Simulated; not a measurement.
# Charge state +1 of V_C in SiC (F-43m), part 2 of 2

One charge state (+1) of a vacancy in SiC (F-43m), run in a cell of 54 host atoms with 1 C taken out.

Plane-wave PAW DFT, r2SCAN; relaxation and single points of a defect supercell at fixed charge in a uniform background.

So far: Set-up; Relaxing the atoms, r2SCAN.

### Step 3. Single point on the relaxed structure

Level of this step: plane-wave PAW DFT, r2SCAN; single point of a charged defect supercell on the structure relaxed with r2SCAN.

This run also reports how far each state near the gap is spread, and the spin density at the nuclei.

qp1_M1.point/input.yaml

```yaml
crystal:
  checkpoint: "../qp1_M1.relax.run"
  host: checkpoint
total_charge: 1
basis:
  ecutwfc: 500
  xc_grid: 2
hamiltonian:
  xc: r2scan
kpoints:
  mp_grid: { grid: [2, 2, 2], shift: [0.5, 0.5, 0.5] }
magnetization:
  spin_polarized: true
  initial_magnetization: 1
  spin_locking: { lock_magnetization: hard }
scf:
  occupations: { method: fixed }
  max_iter: 100
output:
  forces: true
  eigenvalues: true
  charged_corrections:
    epsilon: 7.01
    static_epsilon: 10.34
    defect_position: [0.416667, 0.416667, 0.416667]
  eigenstates: { localisation: true }
  populations: true
  efg: {}
checkpoint:
  read: "../qp1_M1.relax.run"
  write: "../qp1_M1.point.run"
  compress: false
  write_wavefunctions: false
  write_every: 100000
```

On the command line:

```
dft run input.yaml --threads 4 --pin off --max-ram 7536MiB --backend cpu --events-out ev --progress --plain --runs-dir out
```

Numbers of over 12 decimals in the logs are rounded to 6 here.

The log of the run:

```text
[...]
crystal.checkpoint: the structure is that of <dir>, a `relax` run, at its step 7: its result, under r2scan at a charge of 1 e; 53 atoms read, 0 with a starting moment; crystal.structure_sha256 for this input is
[...]
Crystal: 53 atoms, lattice volume = 558.130 Å³
Basis set: ecut = 500 eV, 14163 PW (Γ), exchange–correlation on 144×144×144 points (8 copies of the dense FFT grid, shifted against one another)
Bands: 159, of which v1, the nominal top of the filled ones, is band 106 counted from 1 (105 counted from 0)
Symmetry: 1 space group operations
[...]
k-points: 4 of 8 (time reversal used)
[...]
Stability of the state it starts from, as read at its close in the collinear treatment: not read, because the mixer in use, unlike msr1, does not test its closes by its own steps (another_mixer); its run was given moments
Starting moments: Σ|m| = 1 μB on 53 of 53 sites; this step starts from the density that it was given
[...]
SCF iter   1: F=—  HF=-23820.423033 eV  |F-HF|=—  |Δ(HF+E_count)|=         —  Δρ=5.10e-7 (↑4.60e-7 ↓5.10e-7)  dr2=4.56e-9  dr2_τ=1.34e-11  dr2_m=4.49e-11  M=1.000 μB ∫|m|=1.114 μB  β_m=1.20  ethr=6.85e-12  ⟨swp⟩=3.5  Hψ=2982  notcnv=0
[...]
SCF iter   2: F=-23820.423033 eV  HF=-23820.423033 eV  |F-HF|=1.46e-9  |Δ(HF+E_count)|=   1.59e-9  Δρ=3.77e-7 (↑3.54e-7 ↓3.77e-7)  dr2=2.59e-9  dr2_τ=7.75e-12  dr2_m=1.66e-11  M=1.000 μB ∫|m|=1.114 μB  ethr=2.16e-12  ⟨swp⟩=2.5  Hψ=2048  notcnv=0
SCF 1 converged in 2 iterations: F = -23820.423033 eV  dr2 = 2.59e-9
[...]
this state was not tested for a lower state beside it, because the mixer in use, unlike msr1, does not test its closes by its own steps (another_mixer; see scf.mixing.algorithm and scf.lower_state_search)
SCF converged after 2 iterations
Magnetization: 1.0000 μB (106.0000 up, 105.0000 down)
Absolute magnetization: 1.1170 μB (∫|ρ↑−ρ↓|, with the PAW one-centre terms)
[...]
Per-site moments (μB) at R_I (Å): [(0.000489433, 0.777586), (0.000824872, 0.775535), (0.006773, 0.775535), [... 50 left out ...]
Free energy (F): -23820.423033 eV
[...]
Internal energy: -23820.423033 eV  (E = F + TS)
E sigma→0 (E₀):  -23820.423033 eV
Fermi energy:    11.238150 (↑ 11.238150, ↓ 8.986918) eV
[...]
--- Forces (eV/Å), atoms counted from 1 ---
  atom   1  Si     0.00163519     0.00135625     0.00077595
  atom   2  C     -0.00037654    -0.00060645    -0.00059604
  [... 7 atoms left out ...]
  atom  10  C     -0.00296926    -0.00484600    -0.00159720
  [... 5 atoms left out ...]
  atom  16  C      0.00050217    -0.00228229     0.00160702
  [... 5 atoms left out ...]
  atom  22  C     -0.00691154    -0.00226943    -0.00243402
  [... 3 atoms left out ...]
  atom  26  C     -0.00318702    -0.00167989     0.00158085
  atom  27  Si     0.01055413     0.01340733    -0.00649293
  atom  28  Si    -0.00631507     0.00862761     0.01054557
  [... 2 atoms left out ...]
  atom  31  C     -0.00173393     0.00104209    -0.00030765
  atom  32  Si     0.00152175     0.00440992    -0.00942651
  [... 10 atoms left out ...]
  atom  43  C     -0.00346343     0.00110520     0.00056008
  atom  44  Si     0.00529513    -0.01901591     0.00157919
  [... 9 atoms left out ...]
  max |Σ_I F_I| component: 3.74e-3 eV/Å
--- PAW observables at the nuclei: V_zz in 10²¹ V/m², potentials from the cell's mean, atoms counted from 1 ---
  [... 18 lines on atoms farther from the defect left out ...]
  atom  10  C  V_zz =    +0.745912   η = 0.4716   by run symmetry: allowed
            electrostatic potential = -418.176995 V   contact ρ = 864.758192 e/Å³   contact ρ_s (e/Å³): all electrons +0.092664, valence +0.096519
  [... 10 lines on atoms farther from the defect left out ...]
  atom  16  C  V_zz =    +0.839171   η = 0.3258   by run symmetry: allowed
[...]
atom  22  C  V_zz =    +0.755598   η = 0.4683   by run symmetry: allowed
[...]
atom  26  C  V_zz =    +0.741219   η = 0.4722   by run symmetry: allowed
[...]
atom  27  Si V_zz =    +6.337759   η = 0.0077   by run symmetry: allowed
[...]
atom  28  Si V_zz =    +5.778684   η = 0.0087   by run symmetry: allowed
[...]
atom  31  C  V_zz =    +0.839093   η = 0.3251   by run symmetry: allowed
[...]
atom  32  Si V_zz =    +5.817350   η = 0.0131   by run symmetry: allowed
[...]
atom  43  C  V_zz =    +0.839356   η = 0.3315   by run symmetry: allowed
[...]
atom  44  Si V_zz =    +5.802678   η = 0.0090   by run symmetry: allowed
[...]
--- Charged-cell corrections in eV (Makov–Payne, q = +1.000 e, ε = 7.010 of the electrons, 10.340 with the ions) ---
[...]
E_corr1          = +0.360301  (monopole, q²α_M/2εL)
  F Makov-Payne    = n/a  (the rows are of the electrons' constant alone; dft place-levels tells what screens the charge)
[...]
--- Band table (eV; the first three rows and the last of 8) ---
[...]
[... further k-points left out ...]
--- Löwdin populations: 53 sites ---
  site symbol       q [e]    m [muB]
     0     Si      2.8819     0.0003
     1      C      5.0148     0.0017
  [... 7 atoms left out ...]
     9      C      4.9883     0.0089
  [... 5 atoms left out ...]
    15      C      4.9860    -0.0017
  [... 5 atoms left out ...]
    21      C      4.9879     0.0085
  [... 3 atoms left out ...]
    25      C      4.9886     0.0090
    26     Si      3.1135     0.1498
    27     Si      3.1409     0.2056
  [... 2 atoms left out ...]
    30      C      4.9862    -0.0017
    31     Si      3.1398     0.2018
  [... 10 atoms left out ...]
    42      C      4.9859    -0.0018
    43     Si      3.1401     0.2045
  [... 9 atoms left out ...]
  spilling = 0.010291 (of n_electrons = 211.000000)
```

The job ended after 52 s (4 threads of Arm Neoverse V1, shared host; peak memory 2.7 GiB; 3.4 min of CPU time).

States next to the filling edge at the first k-point, on the run's own zero (eigenstates.tsv). The participation number counts the atoms that a state is spread over, of 53; bands count from 0.

```csv
spin,band,energy (eV),occupation,participation,largest share on,share
down,99,8.335,1.00,37.9,C12,0.04
down,100,8.419,1.00,36.9,C53,0.05
down,101,8.491,1.00,37.0,C49,0.05
down,102,8.492,1.00,37.0,C41,0.04
down,103,8.987,1.00,33.3,C49,0.05
down,104,8.987,1.00,33.3,C18,0.05
down,105,11.674,0.00,10.6,Si27,0.26
down,106,12.061,0.00,35.4,Si32,0.09
down,107,12.063,0.00,35.6,Si28,0.09
down,108,12.295,0.00,45.4,Si27,0.06
down,109,12.433,0.00,20.7,Si32,0.15
up,100,8.402,1.00,34.6,C53,0.06
up,101,8.477,1.00,36.7,C49,0.05
up,102,8.478,1.00,36.7,C41,0.05
up,103,8.972,1.00,32.8,C49,0.05
up,104,8.973,1.00,32.8,C18,0.05
up,105,11.238,1.00,8.4,Si27,0.30
up,106,11.735,0.00,10.7,Si32,0.25
up,107,11.738,0.00,10.8,Si28,0.21
up,108,12.190,0.00,45.4,Si32,0.05
up,109,12.191,0.00,45.4,Si28,0.05
up,110,12.238,0.00,47.7,Si27,0.05
```

Valence electrons by atom (Löwdin), nearest atoms first, with the excess over far atoms of the same element, which can also hold differences between inequivalent host sites (the log counts sites from 0):

```csv
atom,distance from the centre (Å),electrons,excess
Si32,1.95,3.140,0.255
Si44,1.95,3.140,0.256
Si28,1.95,3.141,0.256
Si27,1.96,3.113,0.229
C22,3.07,4.988,-0.026
C10,3.07,4.988,-0.025
C26,3.07,4.989,-0.025
C43,3.08,4.986,-0.028
```

The largest moments in the atoms' spheres: Si28 0.04, Si44 0.04, Si32 0.04, Si27 0.03, C29 0.01, C45 0.01 μB.

Contact couplings A = (2/3) μ0 ge μB gN μN ρs / (2S h), for each element's most abundant magnetic isotope:

```csv
atom,isotope,distance from the centre (Å),contact spin density (e/Å³),A (MHz)
Si28,29Si,1.95,1.73,-227.7
Si44,29Si,1.95,1.72,-226.3
Si32,29Si,1.95,1.70,-224.3
Si27,29Si,1.96,1.35,-178.4
Si7,29Si,4.75,0.420,-55.3
Si3,29Si,4.75,0.419,-55.2
Si19,29Si,4.75,0.419,-55.2
Si25,29Si,4.74,0.289,-38.0
Si9,29Si,4.74,0.288,-37.9
Si21,29Si,4.75,0.285,-37.5
```

From the caveats of place-levels on the r2SCAN run of this state at a 2×2×2 shifted mesh, each cut to its opening words:

- charge +1 (1 μB): it parts from the run at its places by a charge that spreads by about 1.3 Å along one vector (1.3 Å or more is wide), by its potential at epsilon 7.01, taken [...]
- charge +1 (1 μB): its alignment with the host at atomic sites is doubtful: the mean over the far sites moves by -0.1450 eV from their farther parts to their nearer, more than [...]
- charge +1 (1 μB): filled levels lie above empty ones at the fixed electron count
- charge +1 (1 μB): flagged: stability check not made

### Step 4. Outcome

| Quantity | Value |
| --- | --- |
| charge | +1 |
| total moment | 1.00 μB, locked in the input |
| energy gained in the first finished relaxation of this state as set up | 1.86 eV, from the randomly displaced start |
| largest displacement from the ideal sites | 0.08 Å |
| atoms nearest to the centre | Si 1.95, Si 1.95, Si 1.95, Si 1.96, C 3.07, C 3.07, C 3.07, C 3.08, C 3.08, C 3.08, C 3.08, C 3.08, C 3.08, C 3.08 Å |
| correction by place-levels, image charge and alignment (r2SCAN) | 0.02 eV |
| states at the filling edge | highest filled above lowest empty |

**Reading.** At charge +1 the cell relaxes by 1.86 eV from its start (a figure that depends in part on that start) in its first finished relaxation; after the last one (r2SCAN) atoms stand up to 0.08 Å from the ideal sites. place-levels (r2SCAN) holds charge +1 at 1 μB, and puts (+2/+1) at 1.17 eV and (+1/0) at 1.69 eV above the valence top, with a gap of 1.71 eV. The energy fell by 1.862 eV from the randomly displaced start; against the sites as typed, Si27 ends farthest off, by 0.08 Å, once the mean shift is taken out. Against a neutral run at the same places, place-levels reads the difference in charge as wide (1.32 Å where it is widest against the cell, wide from 1.31 Å); the carrier so read can be that of either run. Under r2SCAN at a 2×2×2 shifted mesh, the highest filled level lies above the lowest empty one, over k-points or spin channels, which fixed occupations don't describe. Keep in mind: r2SCAN makes the gap too small and tends to spread out bound carriers.

[Logs are printed without paths, hosts, clocks, repeated set-up lines and the standing remarks that a program may print on its own settings, such as how far it seeks lower states.]

[Hosts, paths, dates, database ids (printed as entryN), source tags and the programs' standing remarks are cut or masked in the printed files.]

[A defect's name tells the site on which it was built; relaxed atoms can leave that site.]

[For some hosts the program warned that the k-mesh of the response run may be too coarse for force constants and the static dielectric constant; such warnings are not shown here.]
